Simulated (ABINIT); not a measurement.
## Converging GW for AlPO4 (I-4) in ABINIT

Aim: raise bands and screening cutoff together for AlPO4 (I-4) and follow gap and time.

Calculated with ABINIT 10.8.3; LDA and many-body steps on it, plane waves.

**1. Set-up**

The structure is tetragonal, space group I-4 (No. 82). The conventional cell has a = 5.021 Å, b = 5.021 Å, c = 7.378 Å, α = 90.00°, β = 90.00°, γ = 90.00°. Nearest to Al lie 4 O at 1.73 Å. Nearest to P lie 4 O at 1.52 Å. O has 1 P at 1.52 Å and 1 Al at 1.73 Å nearest. Farther neighbours and most contacts between anions are not listed.

The cell and positions are those that the Materials Project relaxed with its own functionals (PBE, PBE+U or r2SCAN), kept fixed.

**2. Empty states on the mesh, 4×4×4 mesh, 382 bands**

This step: ABINIT 10.8.3; DFT, LDA, plane waves, norm-conserving pseudopotentials.

The sums over transitions need many empty states on a uniform mesh; this step solves for them.

run.abi reads:

```
acell 3*1.0 Angstrom
rprim 
  -2.510356154100 2.510356154100 3.689080783300
  2.510356154100 -2.510356154100 3.689080783300
  2.510356154100 2.510356154100 -3.689080783300
ntypat 3
znucl 13 15 8
natom 6
typat 1 2 3 3 3 3
xred 
  0.000000000000 0.000000000000 0.000000000000
  0.750000000000 0.250000000000 0.500000000000
  0.961978630000 0.598111740000 0.824924340000
  0.862945710000 0.038021370000 0.636133110000
  0.773187400000 0.137054290000 0.175075660000
  0.401888260000 0.226812600000 0.363866890000
pp_dirpath "pseudos"
pseudos "Al.upf, P.upf, O.upf"
ecut 36
ngkpt 4 4 4
nshiftk 1
shiftk 0 0 0
kptopt 1
chksymbreak 0
iscf -2
irdden 1
istwfk *1
nband 382
nbdbuf 34
tolwfr 1e-09
nstep 60
prtvol 0
indata_prefix "in"
outdata_prefix "out"
tmpdata_prefix "tmp"
```

Launch:

```bash
> OMP_NUM_THREADS=1 mpirun -n 8 abinit run.abi > log
```

Numbers of over 12 decimals in the logs are rounded to 6 here.

The log of the run:

```text
.Version 10.8.3 of ABINIT. v10.8.2 released Aug 2026.

 Symmetries : space group I-4 (# 82); Bravais tI (body-center tetrag.)
[... echo of the input left out ...]
== DATASET  1 ==================================================================
-   mpi_nproc: 8, omp_nthreads: 1 (-1 if OMP is not activated)

--- !DatasetInfo
iteration_state: {dtset: 1, }
dimensions: {natom: 6, nkpt: 14, mband: 382, nsppol: 1, nspinor: 1, nspden: 1, mpw: 6498, }
cutoff_energies: {ecut:  36.0, pawecutdg:  -1.0, }
[...]
4.93569    4.96863    4.96863    4.99387    5.00469    5.00469    5.00919    5.03334
   5.03455    5.03455    5.06333    5.07395    5.07884    5.09433    5.10194    5.10210
   5.12409    5.16012    5.16808    5.17154    5.17503    5.20073
 prteigrs : prtvol=0 or 1, do not print more k-points.

== END DATASET(S) ==============================================================
================================================================================

 -outvars: echo values of variables after computation  --------
            nband         382
             nkpt          14
          spgroup          82
 [... the other variables as echoed above ...]

 Calculation completed.
```

Run time: 4.5 min. Hardware: 8 MPI ranks of Arm Neoverse V2, shared host; peak memory 1.2 GiB; 36 min of CPU time.

Numbers from this step:

```
gap                                                           : 5.674 eV
k of the valence top                                          : 0, 0, 0
k of the conduction bottom                                    : 0, 0, 0
least direct gap                                              : 5.674 eV
k points computed                                             : 14
lowest point of the top converged band, above the valence top : 129.2388 eV
```

On this mesh the gap is 5.674 eV.

The density comes from a self-consistent run that is not shown.

**3. Screening, 4×4×4 mesh, 57 bands, screening to 50.3 eV**

The RPA dielectric matrix is built and inverted for each q.

This step: RPA screening on LDA, plane waves, norm-conserving pseudopotentials.

Edit run.abi of step 2 so:

```diff
@@ -24,10 +24,11 @@
 chksymbreak 0
-iscf -2
-irdden 1
 istwfk *1
-nband 382
-nbdbuf 34
-tolwfr 1e-09
-nstep 60
-prtvol 0
+occopt 1
+irdwfk 1
+optdriver 3
+nband 57
+ecuteps 1.85
+inclvkb 2
+awtr 1
+symchi 1
 indata_prefix "in"
```

The log of the run:

```text
.Version 10.8.3 of ABINIT. v10.8.2 released Aug 2026.

 Symmetries : space group I-4 (# 82); Bravais tI (body-center tetrag.)
[... echo of the input left out ...]
== DATASET  1 ==================================================================
-   mpi_nproc: 8, omp_nthreads: 1 (-1 if OMP is not activated)

--- !DatasetInfo
iteration_state: {dtset: 1, }
dimensions: {natom: 6, nkpt: 14, mband: 57, nsppol: 1, nspinor: 1, nspden: 1, mpw: 6498, }
cutoff_energies: {ecut:  36.0, pawecutdg:  -1.0, }
electrons: {nelect:   3.20000000E+01, charge:   0.00000000E+00, occopt:   1.00000000E+00, tsmear:   1.00000000E-02, }

 SCREENING: Calculation of the susceptibility and dielectric matrices

 Based on a program developped by R.W. Godby, V. Olevano, G. Onida, and L. Reining.
 Incorporated in ABINIT by V. Olevano, G.-M. Rignanese, and M. Torrent.
.Using double precision arithmetic ; gwpc =  8

[... cell and pseudopotentials left out ...]
--------------------------------------------------------------------------------

 ==== K-mesh for the wavefunctions ====
 Number of points in the irreducible wedge :    14
[... list of points left out ...]
 Together with  4 symmetry operations and time-reversal symmetry
 yields    64 points in the full Brillouin Zone.

 ==== Q-mesh for the screening function ====
 Number of points in the irreducible wedge :    14
[... list of points left out ...]
 Together with  4 symmetry operations and time-reversal symmetry
 yields    64 points in the full Brillouin Zone.

 setmesh: FFT mesh size selected  =    36x   36x   36
          total number of points  =        46656

 vcoul_init : cutoff-mode = AUXILIARY_FUNCTION
 q-points for optical limit:   1
     1)      0.000010    0.000020    0.000030

- screening: taking advantage of time-reversal symmetry
- Maximum band index for partially occupied states nbvw = 16
- Remaining bands to be divided among processors   nbcw = 41
- Number of bands treated by each node ~5

 Number of electrons calculated from density =   32.0000; Expected =   32.0000
 average of density, n =  0.050992
 r_s =    1.6729
 omega_plasma =   21.7825 [eV]

 calculating chi0 at frequencies [eV] :
  1    0.000000E+00    0.000000E+00
  2    0.000000E+00    2.178251E+01

--------------------------------------------------------------------------------
  q-point number  1        q = ( 0.000000, 0.000000, 0.000000) [r.l.u.]
--------------------------------------------------------------------------------
[... chi0 elements left out ...]
 For q-point:  0.000010 0.000020 0.000030
  dielectric constant =   2.0800
  dielectric constant without local fields =   2.2533

  Average fulfillment of the sum rule on Im[epsilon] for q-point    1 :     37.73  [%]
[... wings left out ...]
  q-point number  2        q = ( 0.250000, 0.000000, 0.000000) [r.l.u.]
--------------------------------------------------------------------------------
[... chi0 elements left out ...]
  Average fulfillment of the sum rule on Im[epsilon] for q-point    2 :     51.98  [%]

 [... 12 further q-points ...]
```

Elapsed: 44 s, on 8 MPI ranks; peak memory 2.5 GiB; 5.8 min of CPU time.

Numbers from this step:

```
ε∞ with local fields, on this mesh, along the program's q direction : 2.08
the same without local fields                                       : 2.253
plasma frequency                                                    : 21.78 eV
plane waves in the screening matrix                                 : 65
```

Local fields lower ε∞ by 8 %.

**4. 57 bands, 50.3 eV**

The self-energy is evaluated for the states that the input lists, and the levels follow from it, in one-shot runs by the linearised quasiparticle equation.

This step: G0W0 on LDA, plane waves, norm-conserving pseudopotentials.

Edit run.abi of step 3 so:

```diff
@@ -27,8 +27,21 @@
 irdwfk 1
-optdriver 3
+optdriver 4
 nband 57
+gwcalctyp 0
+ecutsigx 36
+symsigma 1
+nkptgw 4
+kptgw 
+  0.0000000000 0.0000000000 0.0000000000
+  0.5000000000 0.0000000000 0.0000000000
+  0.5000000000 0.5000000000 0.0000000000
+  0.5000000000 0.5000000000 0.5000000000
+bdgw 
+  15 18
+  15 18
+  15 18
+  15 18
 ecuteps 1.85
-inclvkb 2
-awtr 1
-symchi 1
+irdscr 1
+ppmodel 1
 indata_prefix "in"
```

The log of the run:

```text
.Version 10.8.3 of ABINIT. v10.8.2 released Aug 2026.

 Symmetries : space group I-4 (# 82); Bravais tI (body-center tetrag.)
[... echo of the input left out ...]
== DATASET  1 ==================================================================
-   mpi_nproc: 8, omp_nthreads: 1 (-1 if OMP is not activated)

--- !DatasetInfo
iteration_state: {dtset: 1, }
dimensions: {natom: 6, nkpt: 14, mband: 57, nsppol: 1, nspinor: 1, nspden: 1, mpw: 6498, }
cutoff_energies: {ecut:  36.0, pawecutdg:  -1.0, }
electrons: {nelect:   3.20000000E+01, charge:   0.00000000E+00, occopt:   1.00000000E+00, tsmear:   1.00000000E-02, }

 SIGMA: Calculation of the GW corrections

 Based on a program developped by R.W. Godby, V. Olevano, G. Onida, and L. Reining.
 Incorporated in ABINIT by V. Olevano, G.-M. Rignanese, and M. Torrent.
.Using double precision arithmetic ; gwpc =  8

[... cell and pseudopotentials left out ...]
--------------------------------------------------------------------------------

 ==== K-mesh for the wavefunctions ====
 Number of points in the irreducible wedge :    14
[... list of points left out ...]
 Together with  4 symmetry operations and time-reversal symmetry
 yields    64 points in the full Brillouin Zone.

 ==== Q-mesh for screening function ====
 Number of points in the irreducible wedge :    14
[... list of points left out ...]
 Together with  4 symmetry operations and time-reversal symmetry
 yields    64 points in the full Brillouin Zone.

 vcoul_init : cutoff-mode = AUXILIARY_FUNCTION
 q-points for optical limit:   1
     1)      0.000010    0.000020    0.000030
 setmesh: FFT mesh size selected  =    72x   72x   72
          total number of points  =       373248

 Number of electrons calculated from density =   32.0000; Expected =   32.0000
 average of density, n =  0.050992
 r_s =    1.6729
 omega_plasma =   21.7825 [eV]

 === KS Band Gaps ===
  >>>> For spin  1
   Minimum direct gap =   5.6741 [eV], located at k-point      :   0.0000  0.0000  0.0000
   Fundamental gap    =   5.6741 [eV], Top of valence bands at :   0.0000  0.0000  0.0000
                                       Bottom of conduction at :   0.0000  0.0000  0.0000
 SIGMA fundamental parameters:
 PLASMON POLE MODEL  1
 number of plane-waves for SigmaX                 6447
 number of plane-waves for SigmaC and W             65
 number of plane-waves for wavefunctions          6447
 number of bands                                    57
 number of independent spin polarizations            1
 number of spinorial components                      1
 number of k-points in IBZ                          14
 number of q-points in IBZ                          14
 number of symmetry operations                       4
 number of k-points in BZ                           64
 number of q-points in BZ                           64
 number of frequencies for dSigma/dE                 9
 frequency step for dSigma/dE [eV]                0.25
 number of omega for Sigma on real axis              0
 max omega for Sigma on real axis  [eV]           0.00
 zcut for avoiding poles [eV]                     0.10

 EPSILON^-1 parameters (SCR file):
 dimension of the eps^-1 matrix on file             65
 dimension of the eps^-1 matrix used                65
 number of plane-waves for wavefunctions          6447
 number of bands                                    57
 number of q-points in IBZ                          14
 number of frequencies                               2
 number of real frequencies                          1
 number of imag frequencies                          1

 matrix elements of self-energy operator (all in [eV])

 Perturbative Calculation

--- !SelfEnergy_ee
iteration_state: {dtset: 1, }
kpoint     : [   0.000,    0.000,    0.000, ]
spin       : 1
KS_gap     :    5.674
QP_gap     :    8.996
Delta_QP_KS:    3.322
data: !SigmaeeData |
     Band     E0 <VxcDFT>   SigX SigC(E0)      Z dSigC/dE  Sig(E)    E-E0       E
       15  -1.274 -19.565 -25.568   3.904   0.832  -0.202 -21.311  -1.746  -3.020
       16  -1.274 -19.565 -25.568   3.904   0.832  -0.202 -21.311  -1.746  -3.020
       17   4.400  -9.390  -5.053  -2.561   0.888  -0.126  -7.814   1.577   5.976
       18   7.372 -10.449  -4.984  -2.768   0.876  -0.142  -8.088   2.362   9.733

--- !SelfEnergy_ee
iteration_state: {dtset: 1, }
kpoint     : [   0.500,    0.000,    0.000, ]
spin       : 1
KS_gap     :    8.042
QP_gap     :   11.872
Delta_QP_KS:    3.830
data: !SigmaeeData |
     Band     E0 <VxcDFT>   SigX SigC(E0)      Z dSigC/dE  Sig(E)    E-E0       E
       15  -1.649 -19.357 -25.427   3.925   0.831  -0.204 -21.139  -1.782  -3.431
       16  -1.394 -19.393 -25.411   3.892   0.832  -0.202 -21.162  -1.768  -3.162
[...]
--- !SelfEnergy_ee
iteration_state: {dtset: 1, }
kpoint     : [   0.500,    0.500,    0.000, ]
spin       : 1
KS_gap     :    8.735
QP_gap     :   12.324
Delta_QP_KS:    3.589
data: !SigmaeeData |
     Band     E0 <VxcDFT>   SigX SigC(E0)      Z dSigC/dE  Sig(E)    E-E0       E
[...]
--- !SelfEnergy_ee
iteration_state: {dtset: 1, }
kpoint     : [   0.500,    0.500,    0.500, ]
spin       : 1
KS_gap     :    8.590
QP_gap     :   12.216
Delta_QP_KS:    3.626
data: !SigmaeeData |
     Band     E0 <VxcDFT>   SigX SigC(E0)      Z dSigC/dE  Sig(E)    E-E0       E
[...]
16  -1.548 -19.427 -25.456   3.910   0.831  -0.203 -21.188  -1.761  -3.309
       17   7.042  -9.409  -4.792  -2.505   0.883  -0.133  -7.544   1.865   8.907
       18   7.549 -11.509  -6.548  -2.524   0.874  -0.145  -9.380   2.129   9.678

== END DATASET(S) ==============================================================
================================================================================

 -outvars: echo values of variables after computation  --------
           etotal      0.0000000000E+00
            nband          57
             nkpt          14
          spgroup          82
 [... the other variables as echoed above ...]

 Calculation completed.
```

The job ended after 13 s (8 MPI ranks; peak memory 3.5 GiB).

Numbers from this step:

```
G0W0 gap on the mesh                         : 8.996 eV
starting gap on the mesh                     : 5.674 eV
k of the valence top                         : 0, 0, 0
k of the conduction bottom                   : 0, 0, 0
Z at the valence top                         : 0.832
Z at the conduction bottom                   : 0.888
least direct G0W0 gap on the computed points : 8.996 eV
```

The gap on the mesh goes from 5.67 eV to 9.00 eV, a correction of +3.32 eV.

**5. Screening, 4×4×4 mesh, 81 bands, screening to 68.6 eV**

This step: RPA screening on LDA, plane waves, norm-conserving pseudopotentials.

Edit run.abi of step 4 so:

```diff
@@ -27,21 +27,8 @@
 irdwfk 1
-optdriver 4
-nband 57
-gwcalctyp 0
-ecutsigx 36
-symsigma 1
-nkptgw 4
-kptgw 
-  0.0000000000 0.0000000000 0.0000000000
-  0.5000000000 0.0000000000 0.0000000000
-  0.5000000000 0.5000000000 0.0000000000
-  0.5000000000 0.5000000000 0.5000000000
-bdgw 
-  15 18
-  15 18
-  15 18
-  15 18
-ecuteps 1.85
-irdscr 1
-ppmodel 1
+optdriver 3
+nband 81
+ecuteps 2.52
+inclvkb 2
+awtr 1
+symchi 1
 indata_prefix "in"
```

The log of the run:

```text
.Version 10.8.3 of ABINIT. v10.8.2 released Aug 2026.

 Symmetries : space group I-4 (# 82); Bravais tI (body-center tetrag.)
[... echo of the input left out ...]
== DATASET  1 ==================================================================
-   mpi_nproc: 8, omp_nthreads: 1 (-1 if OMP is not activated)

--- !DatasetInfo
iteration_state: {dtset: 1, }
dimensions: {natom: 6, nkpt: 14, mband: 81, nsppol: 1, nspinor: 1, nspden: 1, mpw: 6498, }
cutoff_energies: {ecut:  36.0, pawecutdg:  -1.0, }
electrons: {nelect:   3.20000000E+01, charge:   0.00000000E+00, occopt:   1.00000000E+00, tsmear:   1.00000000E-02, }

 SCREENING: Calculation of the susceptibility and dielectric matrices

 Based on a program developped by R.W. Godby, V. Olevano, G. Onida, and L. Reining.
 Incorporated in ABINIT by V. Olevano, G.-M. Rignanese, and M. Torrent.
.Using double precision arithmetic ; gwpc =  8

[... cell and pseudopotentials left out ...]
--------------------------------------------------------------------------------

 ==== K-mesh for the wavefunctions ====
 Number of points in the irreducible wedge :    14
[... list of points left out ...]
 Together with  4 symmetry operations and time-reversal symmetry
 yields    64 points in the full Brillouin Zone.

 ==== Q-mesh for the screening function ====
 Number of points in the irreducible wedge :    14
[... list of points left out ...]
 Together with  4 symmetry operations and time-reversal symmetry
 yields    64 points in the full Brillouin Zone.

 setmesh: FFT mesh size selected  =    45x   45x   45
          total number of points  =        91125

 vcoul_init : cutoff-mode = AUXILIARY_FUNCTION
 q-points for optical limit:   1
     1)      0.000010    0.000020    0.000030

- screening: taking advantage of time-reversal symmetry
- Maximum band index for partially occupied states nbvw = 16
- Remaining bands to be divided among processors   nbcw = 65
- Number of bands treated by each node ~8

 Number of electrons calculated from density =   32.0000; Expected =   32.0000
 average of density, n =  0.050992
 r_s =    1.6729
 omega_plasma =   21.7825 [eV]

 calculating chi0 at frequencies [eV] :
  1    0.000000E+00    0.000000E+00
  2    0.000000E+00    2.178251E+01

--------------------------------------------------------------------------------
  q-point number  1        q = ( 0.000000, 0.000000, 0.000000) [r.l.u.]
--------------------------------------------------------------------------------
[... chi0 elements left out ...]
 For q-point:  0.000010 0.000020 0.000030
  dielectric constant =   2.0858
  dielectric constant without local fields =   2.2794

  Average fulfillment of the sum rule on Im[epsilon] for q-point    1 :     48.38  [%]
[... wings left out ...]
  q-point number  2        q = ( 0.250000, 0.000000, 0.000000) [r.l.u.]
--------------------------------------------------------------------------------
[... chi0 elements left out ...]
  Average fulfillment of the sum rule on Im[epsilon] for q-point    2 :     61.31  [%]

 [... 12 further q-points ...]
```

Elapsed: 2.1 min, on 8 MPI ranks; peak memory 4.8 GiB.

Numbers from this step:

- ε∞ with local fields, on this mesh, along the program's q direction: 2.086
- the same without local fields: 2.279
- plasma frequency: 21.78 eV
- plane waves in the screening matrix: 121

(Part 1 of 2 ends here.)

[Paths, hosts, dates, memory and timing lines, banners, echoed tables and standing remarks are left out of the program output.]

[Logs are printed without paths, hosts, clocks, repeated set-up lines and the standing remarks that a program may print on its own settings, such as how far it seeks lower states.]

[Runs of the session that timed out or met a known fault of the program may be left out.]

[Hosts, paths, dates, database ids (printed as entryN), source tags and the programs' standing remarks are cut or masked in the printed files.]

[G0W0 gaps are taken among the corrected bands and points alone; a level outside them can change the order at an edge.]

[Where the unnamed code stands beside ABINIT at settings called matched, ABINIT's density can come from a denser mesh and the files from another edition; pairs whose starting gaps differed by over 0.03 eV were left out, so agreement reads better than it is.]
